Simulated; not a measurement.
# SnO2 (P4_2/mnm): Hf_Sn, q = 0

Wanted: the geometry of Hf_Sn at charge 0 in SnO2 (P4_2/mnm), and the states that it brings. We take a cell of 72 host atoms with 1 Sn taken out and 1 Hf put in.

Method: plane-wave PAW DFT, r2SCAN; relaxation and single points of a defect supercell.

### 1. Set-up

The cell holds 72 atoms: 23 Sn, 48 O and 1 Hf. Cell: a = 9.516 Å, b = 9.516 Å, c = 9.602 Å, α = 90.0°, β = 90.0°, γ = 90.0°. It derives from SnO2 (space group P4_2/mnm). Nearest the centre at fractional (0.500, 0.500, 0.667): Hf68 at 0.00 Å, O71 at 2.06 Å, O18 at 2.06 Å, O28 at 2.07 Å, O45 at 2.07 Å, O34 at 2.07 Å, O51 at 2.07 Å, Sn62 at 3.20 Å.

Structure file:

```xyz
72
Lattice="9.5155 0.0000 0.0000 0.0000 9.5155 0.0000 0.0000 0.0000 9.6020" Properties=species:S:1:pos:R:3 pbc="T T T"
Sn    2.3789    2.3789    1.6003
Sn    0.0000    0.0000    0.0000
O     0.9233    3.8345    1.6003
O     3.8345    0.9233    1.6003
O     1.4556    1.4556    0.0000
O     3.3022    3.3022    0.0000
Sn    2.3789    2.3789    4.8010
Sn    0.0000    0.0000    3.2007
O     0.9233    3.8345    4.8010
O     3.8345    0.9233    4.8010
O     1.4556    1.4556    3.2007
O     3.3022    3.3022    3.2007
Sn    2.3789    2.3789    8.0017
Sn    0.0000    0.0000    6.4014
O     0.9233    3.8345    8.0017
O     3.8345    0.9233    8.0017
O     1.4556    1.4556    6.4014
O     3.3022    3.3022    6.4014
Sn    2.3789    7.1366    1.6003
Sn    0.0000    4.7578    0.0000
O     0.9233    8.5922    1.6003
O     3.8345    5.6810    1.6003
O     1.4556    6.2134    0.0000
O     3.3022    8.0599    0.0000
Sn    2.3789    7.1366    4.8010
Sn    0.0000    4.7578    3.2007
O     0.9233    8.5922    4.8010
O     3.8345    5.6810    4.8010
O     1.4556    6.2134    3.2007
O     3.3022    8.0599    3.2007
Sn    2.3789    7.1366    8.0017
Sn    0.0000    4.7578    6.4014
O     0.9233    8.5922    8.0017
O     3.8345    5.6810    8.0017
O     1.4556    6.2134    6.4014
O     3.3022    8.0599    6.4014
Sn    7.1366    2.3789    1.6003
Sn    4.7578    0.0000    0.0000
O     5.6810    3.8345    1.6003
O     8.5922    0.9233    1.6003
O     6.2134    1.4556    0.0000
O     8.0599    3.3022    0.0000
Sn    7.1366    2.3789    4.8010
Sn    4.7578    0.0000    3.2007
O     5.6810    3.8345    4.8010
O     8.5922    0.9233    4.8010
O     6.2134    1.4556    3.2007
O     8.0599    3.3022    3.2007
Sn    7.1366    2.3789    8.0017
Sn    4.7578    0.0000    6.4014
O     5.6810    3.8345    8.0017
O     8.5922    0.9233    8.0017
O     6.2134    1.4556    6.4014
O     8.0599    3.3022    6.4014
Sn    7.1366    7.1366    1.6003
Sn    4.7578    4.7578    0.0000
O     5.6810    8.5922    1.6003
O     8.5922    5.6810    1.6003
O     6.2134    6.2134    0.0000
O     8.0599    8.0599    0.0000
Sn    7.1366    7.1366    4.8010
Sn    4.7578    4.7578    3.2007
O     5.6810    8.5922    4.8010
O     8.5922    5.6810    4.8010
O     6.2134    6.2134    3.2007
O     8.0599    8.0599    3.2007
Sn    7.1366    7.1366    8.0017
Hf    4.7578    4.7578    6.4014
O     5.6810    8.5922    8.0017
O     8.5922    5.6810    8.0017
O     6.2134    6.2134    6.4014
O     8.0599    8.0599    6.4014
```

Known beforehand: the electronic dielectric constant, (4.60, 4.60, 4.91), and the static one, (13.48, 13.48, 10.42), from a response run on this crystal (DFPT, PBEsol) at that run's own cell.

The cell's shortest repeat is 9.5 Å.

### 2. Geometry, r2SCAN

Random displacements of about 0.05 Å break the site symmetry at the start, so that the relaxation can reach a distorted minimum if there is one. Forces are taken at one point at (¼, ¼, ¼).

q0.relax/input.yaml

```yaml
crystal:
  lattice:
    - [4.75775154, 0.0, 0.0]
    - [0.0, 4.75775154, 0.0]
    - [0.0, 0.0, 3.20068146]
  atoms:
    - { symbol: Sn, position: [0.5, 0.5, 0.5] }
    - { symbol: Sn, position: [0.0, 0.0, 0.0] }
    - { symbol: O, position: [0.19405723, 0.80594277, 0.5] }
    - { symbol: O, position: [0.80594277, 0.19405723, 0.5] }
    - { symbol: O, position: [0.30594277, 0.30594277, 0.0] }
    - { symbol: O, position: [0.69405723, 0.69405723, 0.0] }
  supercell: [2, 2, 3]
  defects: [{ substitution: { at: 67, symbol: Hf } }]
basis:
  ecutwfc: 500
  xc_grid: 2
hamiltonian:
  xc: r2scan
  pseudopotentials: { kind: paw, paw: { folder: soft_1 } }
kpoints:
  mp_grid: { grid: [1, 1, 1], shift: [0.25, 0.25, 0.25] }
scf:
  occupations: { method: fixed }
  max_iter: 60
output:
  forces: true
  charged_corrections: { epsilon: [4.6, 4.6, 4.91], static_epsilon: [13.48, 13.48, 10.42] }
relax:
  f_tol: 0.02
  max_steps: 80
  random_displacement: { amplitude: 0.05, seed: 861 }
checkpoint:
  write: "../q0.relax.run"
  compress: false
  write_wavefunctions: true
  write_every: 100000
```

Started as:

```console
$ dft run input.yaml --threads 4 --pin off --max-ram 15073MiB --backend cpu --events-out ev --progress --plain --runs-dir out
```

Numbers of over 12 decimals in the logs are rounded to 6 here.

Log:

```text
[... repeated set-up lines and file paths are left out, and long positions are rounded to six places ...]
Engine: dft, aarch64-unknown-linux-gnu
Pseudopotentials: kind: paw
Pseudopotential: Sn, paw, valence charge 14, recommended cutoff 500 eV (meta_gga), soft_1/Sn.paw
Pseudopotential: O, paw, valence charge 6, recommended cutoff 500 eV (meta_gga), soft_1/O.paw
Pseudopotential: Hf, paw, valence charge 26, recommended cutoff 500 eV (meta_gga), soft_1/Hf.paw
Functional definition: r2SCAN
  parameter k0 = 0.174
  parameter k1 = 0.065
  parameter a1 = 4.9479
  exchange = r2scan_x(k0 = k0, k1 = k1, a1 = a1)
  correlation = r2scan_c
Crystal: 72 atoms, lattice volume = 869.415 Å³
Basis set: ecut = 500 eV, 22119 PW (Γ), exchange–correlation on 144×144×144 points (8 copies of the dense FFT grid, shifted against one another)
Bands: 390, of which v1, the nominal top of the filled ones, is band 318 counted from 1 (317 counted from 0)
Symmetry: 1 space group operations
k-points: 1
Non-local potential: Sn, projectors of the file, l = 0: 2, l = 1: 2, l = 2: 2, l = 3: 1
Non-local potential: O, projectors of the file, l = 0: 2, l = 1: 2, l = 2: 1
Non-local potential: Hf, projectors of the file, l = 0: 3, l = 1: 2, l = 2: 2, l = 3: 3
PAW form: soft (Blöchl's): semilocal exchange-correlation on the pseudo side does not see the compensation charge
PAW frozen core: Sn, regenerated for the run's functional (the file was generated under x = pbe(κ = 0.804, μ = 0.219515), c = pbe(β = 0.066725))
PAW frozen core: O, regenerated for the run's functional (the file was generated under x = pbe(κ = 0.804, μ = 0.219515), c = pbe(β = 0.066725))
PAW frozen core: Hf, regenerated for the run's functional (the file was generated under x = pbe(κ = 0.804, μ = 0.219515), c = pbe(β = 0.066725))
PAW one-centre angular grid: Sn, 590 points (default); XC on 160 Gauss nodes
PAW one-centre angular grid: O, 302 points (default); XC on 160 Gauss nodes
PAW one-centre angular grid: Hf, 974 points (default); XC on 224 Gauss nodes
Initial density: superposition of atomic densities (chi_scale 0.1, normalization cell, long waves kept (reshape's long-wave potential 0.45 eV rms))
Initial wavefunctions: pseudopotential atomic-orbital guess
Functional: x = r2scan, c = r2scan; τ floored in thin density (d = 2e-4 eV/Å³)
SCF iter   1: F=—  HF=-181939.943054 eV  |F-HF|=—  |Δ(HF+E_count)|=         —  Δρ=8.61e-2  dr2=7.33e1  dr2_τ=6.34e0  ethr=3.10e-3  ⟨swp⟩=4.0  Hψ=1245  notcnv=0  defer=69
preconditioner: auto → Resta (q_TF=auto, 2.590 Å⁻¹)  ε∞=3.3  [insulator: Δε(μ)=0.533 eV  Ē_g=20.639 eV  n_scr=250 (ndim 8)  ℏωp=31.6 eV  f_vac=0.000  ε∞_Penn≈3.3]
SCF iter   2: F=—  HF=-181929.003147 eV  |F-HF|=—  |Δ(HF+E_count)|=    1.09e1  Δρ=4.14e-2  dr2=1.07e1  dr2_τ=9.73e-1  ethr=3.10e-3  ⟨swp⟩=3.0  Hψ=751  notcnv=0  defer=70
SCF iter   3: F=—  HF=-181930.065287 eV  |F-HF|=—  |Δ(HF+E_count)|=    1.06e0  Δρ=1.77e-2  dr2=1.87e0  dr2_τ=2.57e-1  ethr=1.68e-3  ⟨swp⟩=2.0  Hψ=508  notcnv=0  defer=69
SCF iter   4: F=—  HF=-181929.713910 eV  |F-HF|=—  |Δ(HF+E_count)|=   3.51e-1  Δρ=6.78e-3  dr2=2.43e-1  dr2_τ=2.59e-2  ethr=2.94e-4  ⟨swp⟩=5.0  Hψ=766  notcnv=0  defer=69
SCF iter   5: F=—  HF=-181929.795472 eV  |F-HF|=—  |Δ(HF+E_count)|=   8.16e-2  Δρ=1.85e-3  dr2=1.93e-2  dr2_τ=3.55e-3  ethr=3.82e-5  ⟨swp⟩=2.0  Hψ=644  notcnv=0  defer=70
SCF iter   6: F=—  HF=-181929.795699 eV  |F-HF|=—  |Δ(HF+E_count)|=   2.27e-4  Δρ=6.78e-4  dr2=3.08e-3  dr2_τ=4.39e-4  ethr=3.04e-6  ⟨swp⟩=2.0  Hψ=644  notcnv=0  defer=70
SCF iter   7: F=—  HF=-181929.796474 eV  |F-HF|=—  |Δ(HF+E_count)|=   7.75e-4  Δρ=1.96e-4  dr2=2.22e-4  dr2_τ=2.75e-5  ethr=4.85e-7  ⟨swp⟩=2.0  Hψ=710  notcnv=0  defer=69
SCF iter   8: F=—  HF=-181929.796678 eV  |F-HF|=—  |Δ(HF+E_count)|=   2.04e-4  Δρ=7.81e-5  dr2=4.42e-5  dr2_τ=5.54e-6  ethr=3.49e-8  ⟨swp⟩=2.0  Hψ=642  notcnv=0  defer=69
SCF iter   9: F=—  HF=-181929.796677 eV  |F-HF|=—  |Δ(HF+E_count)|=   4.03e-7  Δρ=4.40e-5  dr2=1.38e-5  dr2_τ=2.28e-6  ethr=1.57e-9  ⟨swp⟩=5.0  Hψ=1427  notcnv=0
SCF iter  10: F=-181929.796674 eV  HF=-181929.796675 eV  |F-HF|=4.07e-7  |Δ(HF+E_count)|=   2.35e-6  Δρ=1.11e-5  dr2=8.01e-7  dr2_τ=1.37e-7  ethr=1.57e-9  ⟨swp⟩=4.0  Hψ=1173  notcnv=0
SCF 1 converged in 10 iterations: F = -181929.796674 eV  dr2 = 8.01e-7
  greatest PAW one-centre occupation: 0.999 electrons in one spin orbital (limit 2), on the Hf atom at site 67 (counted from 0), in its partial waves of l = 3
relax step   1: F+E_penalty+E_count = -181929.79667436 eV  Δ(F+E_penalty+E_count) = +0.000e0 eV  max|allowed force component| = 2.027e0 eV/Å  Δτ_max = 0.0000 Å  (10 SCF iters, dr2 threshold 1.00e-5 eV, accepted)
[... the SCF cycles and remarks between the steps are left out from here to the last step ...]
relax step   2: F+E_penalty+E_count = -181931.07351261 eV  Δ(F+E_penalty+E_count) = -1.277e0 eV  max|allowed force component| = 7.181e-1 eV/Å  Δτ_max = 0.0901 Å  (7 SCF iters, dr2 threshold 1.00e-4 eV, accepted)
relax step   3: F+E_penalty+E_count = -181931.37764681 eV  Δ(F+E_penalty+E_count) = -3.041e-1 eV  max|allowed force component| = 7.153e-2 eV/Å  Δτ_max = 0.0531 Å  (6 SCF iters, dr2 threshold 3.22e-5 eV, accepted)
SCF iter   1: F=—  HF=-181931.377103 eV  |F-HF|=—  |Δ(HF+E_count)|=         —  Δρ=7.41e-4  dr2=2.47e-3  dr2_τ=2.12e-2  ethr=4.90e-6  ⟨swp⟩=5.0  Hψ=759  notcnv=0  defer=70
SCF iter   2: F=—  HF=-181931.378790 eV  |F-HF|=—  |Δ(HF+E_count)|=   1.69e-3  Δρ=3.49e-4  dr2=5.27e-4  dr2_τ=3.82e-5  ethr=3.88e-7  ⟨swp⟩=2.0  Hψ=743  notcnv=0  defer=70
SCF iter   3: F=—  HF=-181931.378846 eV  |F-HF|=—  |Δ(HF+E_count)|=   5.61e-5  Δρ=1.08e-4  dr2=7.25e-5  dr2_τ=9.70e-6  ethr=8.28e-8  ⟨swp⟩=2.0  Hψ=640  notcnv=0  defer=69
SCF iter   4: F=—  HF=-181931.379979 eV  |F-HF|=—  |Δ(HF+E_count)|=   1.13e-3  Δρ=5.35e-5  dr2=1.85e-5  dr2_τ=2.32e-6  ethr=1.14e-8  ⟨swp⟩=2.0  Hψ=640  notcnv=0  defer=68
SCF iter   5: F=—  HF=-181931.379979 eV  |F-HF|=—  |Δ(HF+E_count)|=   8.10e-8  Δρ=1.05e-5  dr2=1.02e-6  dr2_τ=1.07e-7  ethr=2.91e-9  ⟨swp⟩=2.0  Hψ=640  notcnv=0  defer=68
SCF iter   6: F=—  HF=-181931.379979 eV  |F-HF|=—  |Δ(HF+E_count)|=   1.46e-7  Δρ=5.48e-6  dr2=1.84e-7  dr2_τ=2.68e-8  ethr=1.60e-10  ⟨swp⟩=3.0  Hψ=647  notcnv=0  defer=68
SCF iter   7: F=-181931.379979 eV  HF=-181931.379979 eV  |F-HF|=1.46e-8  |Δ(HF+E_count)|=   1.18e-8  Δρ=2.46e-6  dr2=3.18e-8  dr2_τ=3.92e-9  ethr=1.57e-11  ⟨swp⟩=5.0  Hψ=1353  notcnv=0
SCF 4 converged in 7 iterations: F = -181931.379979 eV  dr2 = 3.18e-8
relax step   4: F+E_penalty+E_count = -181931.37997884 eV  Δ(F+E_penalty+E_count) = -2.332e-3 eV  max|allowed force component| = 5.767e-3 eV/Å  Δτ_max = 0.0064 Å  (7 SCF iters, accepted)
NSCF: frozen V_eff on 1 k-points
the band table was solved once a step of the walk had ended and its energy, with any forces and stress, was formed, with the checks that follow a solve (1700 applications of the Hamiltonian). They found nothing against the state; [...]
iter 1 solved again at ethr=5.03e-12 eV; its pass at ethr=3.10e-3 eV (dr2=3.20e-8 eV) is discarded
SCF iter   1: F=—  HF=-181931.379979 eV  |F-HF|=—  |Δ(HF+E_count)|=         —  Δρ=2.46e-6  dr2=3.18e-8  dr2_τ=3.92e-9  ethr=5.03e-12  ⟨swp⟩=2.0  Hψ=1248  notcnv=0
SCF iter   2: F=-181931.379979 eV  HF=-181931.379979 eV  |F-HF|=7.01e-9  |Δ(HF+E_count)|=   1.80e-8  Δρ=1.43e-6  dr2=1.17e-8  dr2_τ=7.90e-10  ethr=5.01e-12  ⟨swp⟩=4.0  Hψ=1203  notcnv=0
SCF 5 converged in 2 iterations: F = -181931.379979 eV  dr2 = 1.17e-8
NSCF: frozen V_eff on 1 k-points
the band table was solved once a step of the walk had ended and its energy, with any forces and stress, was formed, with the checks that follow a solve (1228 applications of the Hamiltonian). They found nothing against the state; [...]
SCF converged after 2 iterations
Free energy (F): -181931.379979 eV
Harris-Foulkes:  -181931.379979 eV  (|F-HF|=7.01e-9)
Internal energy: -181931.379979 eV  (E = F + TS)
E sigma→0 (E₀):  -181931.379979 eV
Fermi energy:    8.877701 eV
--- Per-component energies (eV) ---
  E_band       = -1990.610339
  E_kinetic    = 12491.892530
  E_local      = -45366.834221  (includes V_loc(G=0)·N_el)
  E_nonlocal   = 5892.095864
  E_hartree    = 20869.539248
  E_xc         = -6292.590842
  E_vxc        = -7107.849430  (∫ρ·V_xc dr)
  E_paw        = -116848.196768  (= ΣΔE_a)
  E_vpaw       = -10081.179583  (= ΣTr[D̂ρ^β])
  E_aug_tail   = 0.014669  (compensation charges beyond the density's cutoff)
  E_vtau       = 442.170381  (kinetic-family band-sum trace: ∫τ·v_τ [+ j·A + Jᵃ·Aᵃ] dr)
  E_ewald      = -52693.001227
  E_core_change = 15.700768  (= ΣΔE_core)
  E_smearing   = -0.000000  (= −TS)
  E_closure    = -0.000000  (closes the sum)
  Σ components = -181931.379979   (vs F -181931.379979, Δ=0.00e0)
--- Forces (eV/Å), atoms counted from 1 ---
  atom   1  Sn    -0.00244874    -0.00272005    -0.00153967
  atom   2  Sn     0.00042869     0.00579157     0.00003043
  [... 15 atoms left out ...]
  atom  18  O      0.00180519     0.00041367     0.00149120
  [... 9 atoms left out ...]
  atom  28  O      0.00090117     0.00202063    -0.00419115
  [... 5 atoms left out ...]
  atom  34  O     -0.00250150    -0.00036486     0.00349859
  [... 10 atoms left out ...]
  atom  45  O      0.00285777     0.00033343    -0.00404557
  [... 5 atoms left out ...]
  atom  51  O      0.00128880    -0.00069054     0.00414345
  [... 1 atom left out ...]
  atom  53  O      0.00029370     0.00118934    -0.00054558
  [... 2 atoms left out ...]
  atom  56  Sn    -0.00152281    -0.00300835    -0.00251604
  [... 5 atoms left out ...]
  atom  62  Sn    -0.00204426    -0.00455905     0.00379763
  [... 5 atoms left out ...]
  atom  68  Hf    -0.00095153     0.00018558    -0.00016772
  [... 2 atoms left out ...]
  atom  71  O     -0.00061842    -0.00164286    -0.00085815
  [... 1 atom left out ...]
  max |Σ_I F_I| component: 1.85e-3 eV/Å
--- Band table (eV) ---
  k-point 0: bands = ["-52.9484", "-21.1235", "-21.0674", "-20.9999", [... 382 left out ...] "20.8073", "20.8126", "21.0155", "21.0342"]
--- Relaxed structure (4 steps of the walk, 4 accepted, 0 SCFs on fresh bases) ---
  F+E_penalty+E_count = -181931.37997884 eV   max|allowed force component| = 5.767e-3 eV/Å
  atoms:
    - { symbol: Sn, position: [0.250526, 0.251139, 0.166754] }
    - { symbol: Sn, position: [9.918533419349915e-5, 0.000668, 0.000252] }
    [... 15 atoms left out ...]
    - { symbol: O, position: [0.345652, 0.346358, 0.666698] }
    [... 9 atoms left out ...]
    - { symbol: O, position: [0.402388, 0.598516, 0.498818] }
    [... 5 atoms left out ...]
    - { symbol: O, position: [0.402312, 0.598429, 0.834640] }
    [... 10 atoms left out ...]
    - { symbol: O, position: [0.597865, 0.402981, 0.498807] }
    [... 5 atoms left out ...]
    - { symbol: O, position: [0.597743, 0.402846, 0.834636] }
    [... 1 atom left out ...]
    - { symbol: O, position: [0.652915, 0.153933, 0.666722] }
    [... 2 atoms left out ...]
    - { symbol: Sn, position: [0.500095, 0.500709, 0.000711] }
    [... 5 atoms left out ...]
    - { symbol: Sn, position: [0.500085, 0.500716, 0.332729] }
    [... 5 atoms left out ...]
    - { symbol: Hf, position: [0.500088, 0.500682, 0.666723] }
    [... 2 atoms left out ...]
    - { symbol: O, position: [0.654475, 0.655071, 0.666748] }
    [... 1 atom left out ...]
```

It took 2.9 min on 4 threads of Arm Neoverse V1, shared host; peak memory 2.9 GiB; 11 min of CPU time.

The steps of the relaxation:

| step | energy less that of the first step (eV) | largest force component (eV/Å) |
| --- | --- | --- |
| 1 | 0.0000 | 2.0271 |
| 2 | -1.2768 | 0.7181 |
| 3 | -1.5810 | 0.0715 |
| 4 | -1.5833 | 0.0058 |

The atoms that moved most (Å, from the sites as typed, ahead of the random displacement, the mean shift of all atoms taken out):

| atom | dx | dy | dz | length |
| --- | --- | --- | --- | --- |
| O18 | -0.014 | -0.013 | 0.000 | 0.019 |
| O71 | 0.013 | 0.013 | 0.000 | 0.019 |
| O28 | -0.006 | 0.008 | -0.012 | 0.016 |
| O34 | -0.007 | 0.007 | 0.012 | 0.015 |
| O51 | 0.006 | -0.008 | 0.012 | 0.015 |
| O45 | 0.007 | -0.006 | -0.012 | 0.015 |
| O17 | -0.009 | -0.010 | 0.000 | 0.014 |
| O72 | 0.010 | 0.010 | 0.000 | 0.014 |

The largest force component ends at 0.0058 eV/Å, within the tolerance of 0.02 eV/Å. The energy fell by 1.58 eV, counted from the randomly displaced start.

Neighbours of Hf68 at the end:

| atom | distance (Å) |
| --- | --- |
| O18 | 2.077 |
| O71 | 2.078 |
| O45 | 2.081 |
| O51 | 2.081 |
| O28 | 2.081 |
| O34 | 2.081 |
| Sn56 | 3.207 |
| Sn62 | 3.207 |

(Part 1 of 2 ends here.)

[Logs are printed without paths, hosts, clocks, repeated set-up lines and the standing remarks that a program may print on its own settings, such as how far it seeks lower states.]

[Hosts, paths, dates, database ids (printed as entryN), source tags and the programs' standing remarks are cut or masked in the printed files.]

[A defect's name tells the site on which it was built; relaxed atoms can leave that site.]

[For some hosts the program warned that the k-mesh of the response run may be too coarse for force constants and the static dielectric constant; such warnings are not shown here.]
